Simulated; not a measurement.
# CuF2: which magnetic order is lowest, part 2 of 3

Does CuF2 prefer parallel or opposed moments?

Plane-wave spin-polarised DFT; first run at PBEsol with U = 6 eV on Cu d; each input names its own settings.

So far, largest site moment (μB): step 2 (run 1 (ferro ++)) 0.788; step 3 (order 2, typed as antiferro q=(0,1/2,1/2) +−+−) 0.778.

### 4. Order 3, typed as antiferro q=(0,1/2,0) +−+−

Level of this step: PBEsol with U = 6 eV on Cu d; plane-wave spin-polarised DFT, collinear, default PAW files, self-consistent single point.

A self-consistent run from these starting moments shows which magnetic state they lead to.

To compare like with like, the orbital state of the lowest run so far is carried over.

This order needs a doubled cell of 12 atoms.

This run holds the same structure in another cell (c 7.012 → 5.343 Å, α 49.6 → 90.0°, β 113.4 → 121.4°).

input.yaml

```yaml
crystal:
  lattice:
    - [3.32, 0.0, 0.0]
    - [0.0, 9.08, 0.0]
    - [-2.7868682953, 0.0, 4.5589330534]
  atoms:
    - { symbol: Cu, position: [0.0, 0.0, 0.0], spin: 1.0 }
    - { symbol: Cu, position: [0.0, 0.5, 0.0], spin: -1.0 }
    - { symbol: Cu, position: [0.0, 0.25, 0.5], spin: 1.0 }
    - { symbol: Cu, position: [0.0, 0.75, 0.5], spin: -1.0 }
    - { symbol: F, position: [0.256, 0.15, 0.3] }
    - { symbol: F, position: [0.256, 0.65, 0.3] }
    - { symbol: F, position: [0.744, 0.4, 0.2] }
    - { symbol: F, position: [0.744, 0.9, 0.2] }
    - { symbol: F, position: [0.744, 0.35, 0.7] }
    - { symbol: F, position: [0.744, 0.85, 0.7] }
    - { symbol: F, position: [0.256, 0.1, 0.8] }
    - { symbol: F, position: [0.256, 0.6, 0.8] }
magnetization:
  spin_polarized: true
kpoints:
  mp_grid: { grid: [8, 3, 6] }
hamiltonian:
  xc: pbesol
  hubbard:
    occupation_matrices:
      a0_more:
        matrix:
          - [0.9961, 0.0, 0.001, 0.0005, 0.0007]
          - [0.0, 0.9938, 0.0003, -0.0009, -0.003]
          - [0.001, 0.0003, 0.994, -0.0018, 0.0004]
          - [0.0005, -0.0009, -0.0018, 0.9954, -0.0004]
          - [0.0007, -0.003, 0.0004, -0.0004, 0.9937]
      a0_less:
        matrix:
          - [0.9572, 0.0621, 0.1262, 0.0681, 0.0678]
          - [0.0621, 0.897, -0.1953, -0.1071, -0.1081]
          - [0.1262, -0.1953, 0.6005, -0.2157, -0.2111]
          - [0.0681, -0.1071, -0.2157, 0.8805, -0.1153]
          - [0.0678, -0.1081, -0.2111, -0.1153, 0.8794]
      a1_more:
        matrix:
          - [0.9962, 0.0, -0.0012, 0.0001, -0.0004]
          - [0.0, 0.9939, 0.0003, -0.0008, 0.0022]
          - [-0.0012, 0.0003, 0.9931, 0.002, 0.0008]
          - [0.0001, -0.0008, 0.002, 0.9962, -0.0001]
          - [-0.0004, 0.0022, 0.0008, -0.0001, 0.9941]
      a1_less:
        matrix:
          - [0.9586, 0.0611, -0.1259, 0.0659, -0.063]
          - [0.0611, 0.8952, 0.2003, -0.1059, 0.104]
          - [-0.1259, 0.2003, 0.5841, 0.2162, -0.2038]
          - [0.0659, -0.1059, 0.2162, 0.8838, 0.1073]
          - [-0.063, 0.104, -0.2038, 0.1073, 0.8914]
    sites:
      - { site: 0, l: d, u_eff: 6.0, starting_ns: [{ spin: up, occupation_matrix: a0_more }, { spin: down, occupation_matrix: a0_less }] }
      - { site: 1, l: d, u_eff: 6.0, starting_ns: [{ spin: up, occupation_matrix: a0_less }, { spin: down, occupation_matrix: a0_more }] }
      - { site: 2, l: d, u_eff: 6.0, starting_ns: [{ spin: up, occupation_matrix: a1_more }, { spin: down, occupation_matrix: a1_less }] }
      - { site: 3, l: d, u_eff: 6.0, starting_ns: [{ spin: up, occupation_matrix: a1_less }, { spin: down, occupation_matrix: a1_more }] }
scf:
  occupations: { method: fermi_dirac, width: 0.02 }
  lower_state_search: "off"
checkpoint:
  write: ground.run
  compress: false
  write_wavefunctions: false
  write_every: 100000
```

Run with:

```console
dft run input.yaml --threads 4 --pin off --max-ram 15360MiB --backend cpu --events-out ev --progress --plain --runs-dir out
```

Numbers of over 12 decimals in the logs are rounded to 6 here.

The program printed:

```text
Warning: crystal.symmetry: narrowed to the stabiliser of the occupation matrices — unitary ops 2 → 1, anti-unitary 2 → 1; lowered by the specified shells (site 0, l: d), (site 1, l: d), (site 2, l: d), (site 3, l: d); largest admitted image defect 4.4e-16, smallest excluded 1.6e-2 — at a splitting's scale: the group the occupation matrices' own texture admits
[...]
Free energy (F): -32750.607635 eV
[...]
Internal energy: -32750.607635 eV  (E = F + TS)
E sigma→0 (E₀):  -32750.607635 eV
Fermi energy:    5.817350 eV
[...]
--- Specified on-site occupations, and those of the state reported ---
  electrons in the specified blocks: 36.7484 specified, 36.7510 found
[...]
Occupation matrices written to <dir>
[key lines of the parts left out:]
SCF converged after 16 iterations
Magnetization: 0.0000 μB (66.0000 up, 66.0000 down)
```

Wall time 33 s (4 threads of Arm Neoverse V2, shared host); peak memory 1.3 GiB.

Site moment by atom:

```
atom  site moment (μB)
 Cu1             0.776
 Cu2            -0.776
 Cu3             0.776
 Cu4            -0.776
  F5             0.088
  F6            -0.088
  F7            -0.002
  F8             0.002
  F9             0.002
 F10            -0.002
 F11             0.088
 F12            -0.088
```

The run ends antiferromagnetic, with moments up to 0.776 μB, 4.66 meV an atom below the first run in free energy.

### 5. Order 4, typed as antiferro +−

The density is converged from the given moments; the state reached depends on that start.

To compare like with like, the orbital state of the lowest run so far is carried over.

input.yaml

```yaml
crystal:
  lattice:
    - [3.32, 0.0, 0.0]
    - [0.0, 4.54, 0.0]
    - [-2.7868682953, 0.0, 4.5589330534]
  atoms:
    - { symbol: Cu, position: [0.0, 0.0, 0.0], spin: 1.0 }
    - { symbol: Cu, position: [0.0, 0.5, 0.5], spin: -1.0 }
    - { symbol: F, position: [0.256, 0.3, 0.3] }
    - { symbol: F, position: [0.744, 0.8, 0.2] }
    - { symbol: F, position: [0.744, 0.7, 0.7] }
    - { symbol: F, position: [0.256, 0.2, 0.8] }
magnetization:
  spin_polarized: true
kpoints:
  mp_grid: { grid: [8, 6, 6] }
hamiltonian:
  xc: pbesol
  hubbard:
    occupation_matrices:
      a0_more:
        matrix:
          - [0.9961, 0.0, 0.0012, 0.0003, 0.0005]
          - [0.0, 0.9938, 0.0, -0.0009, -0.0026]
          - [0.0012, 0.0, 0.9935, -0.0019, 0.0006]
          - [0.0003, -0.0009, -0.0019, 0.9958, -0.0001]
          - [0.0005, -0.0026, 0.0006, -0.0001, 0.9939]
      a0_less:
        matrix:
          - [0.9577, 0.0616, 0.1264, 0.0672, 0.0654]
          - [0.0616, 0.8967, -0.1972, -0.1063, -0.1055]
          - [0.1264, -0.1972, 0.5922, -0.2163, -0.207]
          - [0.0672, -0.1063, -0.2163, 0.882, -0.1111]
          - [0.0654, -0.1055, -0.207, -0.1111, 0.8861]
      a1_more:
        matrix:
          - [0.9961, 0.0, -0.0012, 0.0003, -0.0005]
          - [0.0, 0.9938, 0.0, -0.0009, 0.0026]
          - [-0.0012, 0.0, 0.9935, 0.0019, 0.0006]
          - [0.0003, -0.0009, 0.0019, 0.9958, 0.0001]
          - [-0.0005, 0.0026, 0.0006, 0.0001, 0.9939]
      a1_less:
        matrix:
          - [0.9577, 0.0615, -0.1263, 0.0672, -0.0654]
          - [0.0615, 0.8967, 0.1972, -0.1063, 0.1055]
          - [-0.1263, 0.1972, 0.5922, 0.2163, -0.2069]
          - [0.0672, -0.1063, 0.2163, 0.8819, 0.1111]
          - [-0.0654, 0.1055, -0.2069, 0.1111, 0.8861]
    sites:
      - { site: 0, l: d, u_eff: 6.0, starting_ns: [{ spin: up, occupation_matrix: a0_more }, { spin: down, occupation_matrix: a0_less }] }
      - { site: 1, l: d, u_eff: 6.0, starting_ns: [{ spin: up, occupation_matrix: a1_less }, { spin: down, occupation_matrix: a1_more }] }
scf:
  occupations: { method: fermi_dirac, width: 0.02 }
  lower_state_search: "off"
checkpoint:
  write: ground.run
  compress: false
  write_wavefunctions: false
  write_every: 100000
```

The program printed:

```text
[...]
Crystal: 6 atoms, lattice volume = 68.716 Å³
Basis set: ecut = 420 eV, 1353 PW (Γ)
Bands: 41, of which v1, the nominal top of the filled ones, is band 33 counted from 1 (32 counted from 0)
Symmetry: 2 space group operations
[...]
k-points: 148 of 288
[...]
Starting moments: Σ|m| = 2 μB on 2 of 6 sites
[...]
Free energy (F): -16375.323654 eV
[...]
Internal energy: -16375.323654 eV  (E = F + TS)
E sigma→0 (E₀):  -16375.323654 eV
Fermi energy:    5.894570 eV
[...]
--- Specified on-site occupations, and those of the state reported ---
  electrons in the specified blocks: 18.3755 specified, 18.3804 found
[...]
Occupation matrices written to <dir>
[key lines of the parts left out:]
SCF converged after 14 iterations
Magnetization: 0.0000 μB (33.0000 up, 33.0000 down)
```

Elapsed: 13 s, on 4 threads; peak memory 0.89 GiB.

The run ends antiferromagnetic, with moments up to 0.768 μB, 7.97 meV an atom below the first run in free energy.

### 6. Run 5 (antiferro q=(1/2,1/2,1/2) +−+−)

The shells start from the occupation matrices of the lowest run so far, in the hope that the orders share one orbital state.

The cell is doubled to 12 atoms to hold this order.

input.yaml

```yaml
crystal:
  lattice:
    - [6.64, 0.0, 0.0]
    - [3.32, 4.54, 0.0]
    - [0.5331317047, 0.0, 4.5589330534]
  atoms:
    - { symbol: Cu, position: [0.0, 0.0, 0.0], spin: 1.0 }
    - { symbol: Cu, position: [0.5, 0.0, 0.0], spin: -1.0 }
    - { symbol: Cu, position: [0.5, 0.5, 0.5], spin: 1.0 }
    - { symbol: Cu, position: [0.0, 0.5, 0.5], spin: -1.0 }
    - { symbol: F, position: [0.828, 0.3, 0.3] }
    - { symbol: F, position: [0.328, 0.3, 0.3] }
    - { symbol: F, position: [0.872, 0.8, 0.2] }
    - { symbol: F, position: [0.372, 0.8, 0.2] }
    - { symbol: F, position: [0.672, 0.7, 0.7] }
    - { symbol: F, position: [0.172, 0.7, 0.7] }
    - { symbol: F, position: [0.628, 0.2, 0.8] }
    - { symbol: F, position: [0.128, 0.2, 0.8] }
magnetization:
  spin_polarized: true
kpoints:
  mp_grid: { grid: [4, 5, 5] }
hamiltonian:
  xc: pbesol
  hubbard:
    occupation_matrices:
      a0_more:
        matrix:
          - [0.9959, 0.0002, 0.0014, 0.0007, 0.0006]
          - [0.0002, 0.9933, -0.0003, -0.0012, -0.0028]
          - [0.0014, -0.0003, 0.9931, -0.0022, 0.0008]
          - [0.0007, -0.0012, -0.0022, 0.9952, -0.0002]
          - [0.0006, -0.0028, 0.0008, -0.0002, 0.9936]
      a0_less:
        matrix:
          - [0.957, 0.0631, 0.1268, 0.0686, 0.065]
          - [0.0631, 0.8941, -0.1988, -0.1091, -0.1051]
          - [0.1268, -0.1988, 0.5979, -0.2174, -0.2023]
          - [0.0686, -0.1091, -0.2174, 0.8795, -0.1106]
          - [0.065, -0.1051, -0.2023, -0.1106, 0.8903]
      a1_more:
        matrix:
          - [0.9959, 0.0002, -0.0014, 0.0007, -0.0006]
          - [0.0002, 0.9933, 0.0003, -0.0012, 0.0028]
          - [-0.0014, 0.0003, 0.9931, 0.0022, 0.0008]
          - [0.0007, -0.0012, 0.0022, 0.9952, 0.0002]
          - [-0.0006, 0.0028, 0.0008, 0.0002, 0.9936]
      a1_less:
        matrix:
          - [0.957, 0.0631, -0.1268, 0.0686, -0.065]
          - [0.0631, 0.8941, 0.1988, -0.1091, 0.1051]
          - [-0.1268, 0.1988, 0.5979, 0.2174, -0.2023]
          - [0.0686, -0.1091, 0.2174, 0.8795, 0.1106]
          - [-0.065, 0.1051, -0.2023, 0.1106, 0.8903]
    sites:
      - { site: 0, l: d, u_eff: 6.0, starting_ns: [{ spin: up, occupation_matrix: a0_more }, { spin: down, occupation_matrix: a0_less }] }
      - { site: 1, l: d, u_eff: 6.0, starting_ns: [{ spin: up, occupation_matrix: a0_less }, { spin: down, occupation_matrix: a0_more }] }
      - { site: 2, l: d, u_eff: 6.0, starting_ns: [{ spin: up, occupation_matrix: a1_more }, { spin: down, occupation_matrix: a1_less }] }
      - { site: 3, l: d, u_eff: 6.0, starting_ns: [{ spin: up, occupation_matrix: a1_less }, { spin: down, occupation_matrix: a1_more }] }
scf:
  occupations: { method: fermi_dirac, width: 0.02 }
  lower_state_search: "off"
checkpoint:
  write: ground.run
  compress: false
  write_wavefunctions: false
  write_every: 100000
```

The program printed:

```text
[...]
Crystal: 12 atoms, lattice volume = 137.432 Å³
Basis set: ecut = 420 eV, 2697 PW (Γ)
Bands: 82, of which v1, the nominal top of the filled ones, is band 66 counted from 1 (65 counted from 0)
Symmetry: 2 space group operations
[...]
k-points: 51 of 100
[...]
Starting moments: Σ|m| = 4 μB on 4 of 12 sites
[...]
Free energy (F): -32750.605513 eV
[...]
Internal energy: -32750.605513 eV  (E = F + TS)
E sigma→0 (E₀):  -32750.605513 eV
Fermi energy:    5.835922 eV
[...]
--- Specified on-site occupations, and those of the state reported ---
  electrons in the specified blocks: 36.7596 specified, 36.7493 found
[...]
Occupation matrices written to <dir>
[key lines of the parts left out:]
SCF converged after 16 iterations
Magnetization: 0.0000 μB (66.0000 up, 66.0000 down)
```

Run time: 24 s. Hardware: 4 threads; peak memory 1.2 GiB.

The run ends antiferromagnetic, with moments up to 0.777 μB, 4.48 meV an atom below the first run in free energy.

### 7. Order 6, typed as antiferro q=(1/2,0,0) +−−+

To compare like with like, the orbital state of the lowest run so far is carried over.

The cell is doubled to 12 atoms to hold this order.

This run holds the same structure in another cell (b 5.624 → 4.540 Å, c 4.590 → 5.343 Å, α 86.1 → 90.0°, β 83.3 → 121.4°, γ 53.8 → 90.0°).

input.yaml: that of step 6 with these lines changed.

```diff
@@ -3,4 +3,4 @@
     - [6.64, 0.0, 0.0]
-    - [3.32, 4.54, 0.0]
-    - [0.5331317047, 0.0, 4.5589330534]
+    - [0.0, 4.54, 0.0]
+    - [-2.7868682953, 0.0, 4.5589330534]
   atoms:
@@ -8,12 +8,12 @@
     - { symbol: Cu, position: [0.5, 0.0, 0.0], spin: -1.0 }
+    - { symbol: Cu, position: [0.0, 0.5, 0.5], spin: -1.0 }
     - { symbol: Cu, position: [0.5, 0.5, 0.5], spin: 1.0 }
-    - { symbol: Cu, position: [0.0, 0.5, 0.5], spin: -1.0 }
-    - { symbol: F, position: [0.828, 0.3, 0.3] }
-    - { symbol: F, position: [0.328, 0.3, 0.3] }
+    - { symbol: F, position: [0.128, 0.3, 0.3] }
+    - { symbol: F, position: [0.628, 0.3, 0.3] }
+    - { symbol: F, position: [0.372, 0.8, 0.2] }
     - { symbol: F, position: [0.872, 0.8, 0.2] }
-    - { symbol: F, position: [0.372, 0.8, 0.2] }
-    - { symbol: F, position: [0.672, 0.7, 0.7] }
-    - { symbol: F, position: [0.172, 0.7, 0.7] }
+    - { symbol: F, position: [0.372, 0.7, 0.7] }
+    - { symbol: F, position: [0.872, 0.7, 0.7] }
+    - { symbol: F, position: [0.128, 0.2, 0.8] }
     - { symbol: F, position: [0.628, 0.2, 0.8] }
-    - { symbol: F, position: [0.128, 0.2, 0.8] }
 magnetization:
@@ -21,3 +21,3 @@
 kpoints:
-  mp_grid: { grid: [4, 5, 5] }
+  mp_grid: { grid: [4, 6, 6] }
 hamiltonian:
@@ -57,4 +57,4 @@
       - { site: 1, l: d, u_eff: 6.0, starting_ns: [{ spin: up, occupation_matrix: a0_less }, { spin: down, occupation_matrix: a0_more }] }
-      - { site: 2, l: d, u_eff: 6.0, starting_ns: [{ spin: up, occupation_matrix: a1_more }, { spin: down, occupation_matrix: a1_less }] }
-      - { site: 3, l: d, u_eff: 6.0, starting_ns: [{ spin: up, occupation_matrix: a1_less }, { spin: down, occupation_matrix: a1_more }] }
+      - { site: 2, l: d, u_eff: 6.0, starting_ns: [{ spin: up, occupation_matrix: a1_less }, { spin: down, occupation_matrix: a1_more }] }
+      - { site: 3, l: d, u_eff: 6.0, starting_ns: [{ spin: up, occupation_matrix: a1_more }, { spin: down, occupation_matrix: a1_less }] }
 scf:
```

The program printed:

```text
[...]
Crystal: 12 atoms, lattice volume = 137.432 Å³
Basis set: ecut = 420 eV, 2697 PW (Γ)
Bands: 82, of which v1, the nominal top of the filled ones, is band 66 counted from 1 (65 counted from 0)
Symmetry: 4 space group operations
[...]
k-points: 56 of 144
[...]
Starting moments: Σ|m| = 4 μB on 4 of 12 sites
[...]
Free energy (F): -32750.657112 eV
[...]
Internal energy: -32750.657112 eV  (E = F + TS)
E sigma→0 (E₀):  -32750.657112 eV
Fermi energy:    5.886362 eV
[...]
--- Specified on-site occupations, and those of the state reported ---
  electrons in the specified blocks: 36.7596 specified, 36.7656 found
[...]
Occupation matrices written to <dir>
[key lines of the parts left out:]
SCF converged after 14 iterations
Magnetization: 0.0000 μB (66.0000 up, 66.0000 down)
```

Wall time 22 s (4 threads); peak memory 1.3 GiB.

The run ends antiferromagnetic, with moments up to 0.767 μB, 8.78 meV an atom below the first run in free energy.

### 8. Start 7: antiferro +−

The same order again, its shells started from the orbital state of the lowest run.

input.yaml

```yaml
crystal:
  lattice:
    - [3.32, 0.0, 0.0]
    - [0.0, 4.54, 0.0]
    - [-2.7868682953, 0.0, 4.5589330534]
  atoms:
    - { symbol: Cu, position: [0.0, 0.0, 0.0], spin: 1.0 }
    - { symbol: Cu, position: [0.0, 0.5, 0.5], spin: -1.0 }
    - { symbol: F, position: [0.256, 0.3, 0.3] }
    - { symbol: F, position: [0.744, 0.8, 0.2] }
    - { symbol: F, position: [0.744, 0.7, 0.7] }
    - { symbol: F, position: [0.256, 0.2, 0.8] }
magnetization:
  spin_polarized: true
kpoints:
  mp_grid: { grid: [8, 6, 6] }
hamiltonian:
  xc: pbesol
  hubbard:
    occupation_matrices:
      a0_more:
        matrix:
          - [0.996, 0.0003, 0.0014, 0.0006, 0.0007]
          - [0.0003, 0.9935, -0.0003, -0.0014, -0.0027]
          - [0.0014, -0.0003, 0.9929, -0.0022, 0.0008]
          - [0.0006, -0.0014, -0.0022, 0.9954, -0.0004]
          - [0.0007, -0.0027, 0.0008, -0.0004, 0.9937]
      a0_less:
        matrix:
          - [0.957, 0.0628, 0.1267, 0.0687, 0.0649]
          - [0.0628, 0.8946, -0.198, -0.1086, -0.105]
          - [0.1267, -0.198, 0.599, -0.2172, -0.2022]
          - [0.0687, -0.1086, -0.2172, 0.8794, -0.1104]
          - [0.0649, -0.105, -0.2022, -0.1104, 0.8901]
      a1_more:
        matrix:
          - [0.996, 0.0003, -0.0014, 0.0006, -0.0007]
          - [0.0003, 0.9935, 0.0003, -0.0014, 0.0027]
          - [-0.0014, 0.0003, 0.9929, 0.0022, 0.0008]
          - [0.0006, -0.0014, 0.0022, 0.9954, 0.0004]
          - [-0.0007, 0.0027, 0.0008, 0.0004, 0.9937]
      a1_less:
        matrix:
          - [0.957, 0.0628, -0.1267, 0.0687, -0.0649]
          - [0.0628, 0.8946, 0.198, -0.1086, 0.105]
          - [-0.1267, 0.198, 0.599, 0.2172, -0.2022]
          - [0.0687, -0.1086, 0.2172, 0.8794, 0.1104]
          - [-0.0649, 0.105, -0.2022, 0.1104, 0.8901]
    sites:
      - { site: 0, l: d, u_eff: 6.0, starting_ns: [{ spin: up, occupation_matrix: a0_more }, { spin: down, occupation_matrix: a0_less }] }
      - { site: 1, l: d, u_eff: 6.0, starting_ns: [{ spin: up, occupation_matrix: a1_less }, { spin: down, occupation_matrix: a1_more }] }
scf:
  occupations: { method: fermi_dirac, width: 0.02 }
  lower_state_search: "off"
checkpoint:
  write: ground.run
  compress: false
  write_wavefunctions: false
  write_every: 100000
```

The program printed:

```text
[...]
Crystal: 6 atoms, lattice volume = 68.716 Å³
Basis set: ecut = 420 eV, 1353 PW (Γ)
Bands: 41, of which v1, the nominal top of the filled ones, is band 33 counted from 1 (32 counted from 0)
Symmetry: 2 space group operations
[...]
k-points: 148 of 288
[...]
Starting moments: Σ|m| = 2 μB on 2 of 6 sites
[...]
Free energy (F): -16375.323655 eV
[...]
Internal energy: -16375.323655 eV  (E = F + TS)
E sigma→0 (E₀):  -16375.323655 eV
Fermi energy:    5.894365 eV
[...]
--- Specified on-site occupations, and those of the state reported ---
  electrons in the specified blocks: 18.3832 specified, 18.3804 found
[...]
Occupation matrices written to <dir>
[key lines of the parts left out:]
SCF converged after 14 iterations
Magnetization: 0.0000 μB (33.0000 up, 33.0000 down)
```

The job ended after 13 s (4 threads; peak memory 0.89 GiB; 51 s of CPU time).

The run ends antiferromagnetic, with moments up to 0.768 μB, 7.97 meV an atom below the first run in free energy.

It ends on the same state as the earlier run of this order.

(Part 2 of 3 ends here.)

[Logs and program files are shortened in this print: banners, set-up blocks, solver, clock and traceback lines can be left out without a mark of their own.]

[Logs are printed without paths, hosts, clocks, repeated set-up lines and the standing remarks that a program may print on its own settings, such as how far it seeks lower states.]

[Hosts, paths, dates, database ids (printed as entryN), source tags and the programs' standing remarks are cut or masked in the printed files.]

[Where a cell is said to come from a database of computed structures, the database is the Materials Project.]
